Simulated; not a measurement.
## KI: B_T against temperature, fitted and tested on a withheld row

System: KI, 1 K and 1 I in the cell, space group Fm-3m. Cell as run: a = 5.015, b = 5.015, c = 5.015 Å, angles 60.0, 60.0, 60.0°, 2 atoms. From the study “KI (Fm-3m): thermal expansion from first principles”.

Method: DFT r2SCAN, scalar-relativistic, plane waves, PAW. Settings shared by all rows: cutoff 580 eV, 8×8×8 k-mesh, fixed occupations, search for lower states off, menu sort level, 2×2×2 q-mesh, PAW set soft 2. The program's warnings: thermal expansion settings.

Quasi-harmonic; a, b, c are the run's own cell vectors.

Computed values, one withheld:

```
temperature (K)  B_T (GPa)
              0      12.10
             25      12.07
             50      11.93
             75      11.75
            100      11.55
            125      11.35
            150      11.14
            175      10.93
            200      10.71
            225      10.49
            250      10.27
            275      10.04
         298.15       9.82
            300       9.80
            325          ?
            350       9.32
            375       9.07
            400       8.81
            425       8.55
            450       8.27
            475       7.99
            500       7.70
```

Q: What B_T should the row at temperature = 325 K hold? Fit a suitable law to the other rows.

**Law.** Once most modes are excited, both the growth of the volume and the vibrations' own part of the curvature go almost in proportion to T, so B_T is close to a straight line. Only rows from 300 K up are used. In symbols, B_T = c0 + c1 τ, τ = T/100 K, with B_T in GPa.

**Fit.** Least squares on 8 rows: the means are 4.09375 for τ and 8.68875 for the value; the sums about the means are Sxx = 3.11719 and Sxy = -3.27906. So c1 = Sxy/Sxx = -1.0519 and c0 = 8.68875 − c1 × 4.09375 = 12.9951.

```
temperature (K)     τ  computed    fit  computed − fit
            300     3      9.80  9.839          -0.039
            350   3.5      9.32  9.313           0.007
            375  3.75      9.07  9.050           0.020
            400     4      8.81  8.788           0.022
            425  4.25      8.55  8.525           0.025
            450   4.5      8.27  8.262           0.008
            475  4.75      7.99  7.999          -0.009
            500     5      7.70  7.736          -0.036
```

The modulus falls by 1.05 GPa for each 100 K, 11 % of its value at 300 K.

**Prediction.** At temperature = 325 K, τ = 3.25, so the law predicts 9.576 GPa. The computed value is 9.56 GPa, 0.016 below the prediction (0.2 % of it). The row lies between fitted rows, so this is an interpolation. The miss is smaller than the rms residual of the fit, 0.024.

Measured cost: 40 min on 4 threads of Arm Neoverse V1, shared host (DFPT phonons and thermal expansion, r2SCAN, KI, 2 atoms, k-mesh 8×8×8, cutoff 580 eV, q-mesh 2×2×2).

[Logs are printed without paths, hosts, clocks, repeated set-up lines and the standing remarks that a program may print on its own settings, such as how far it seeks lower states.]

[Hosts, paths, dates, database ids (printed as entryN), source tags and the programs' standing remarks are cut or masked in the printed files.]

[A step with changed settings may run another functional than the one named; its input shows which.]

[Pressures of single members of a volume series are the stress at the run's cutoff; with an incomplete basis they can lie off −dE/dV of the same runs, and they are not shown converged.]
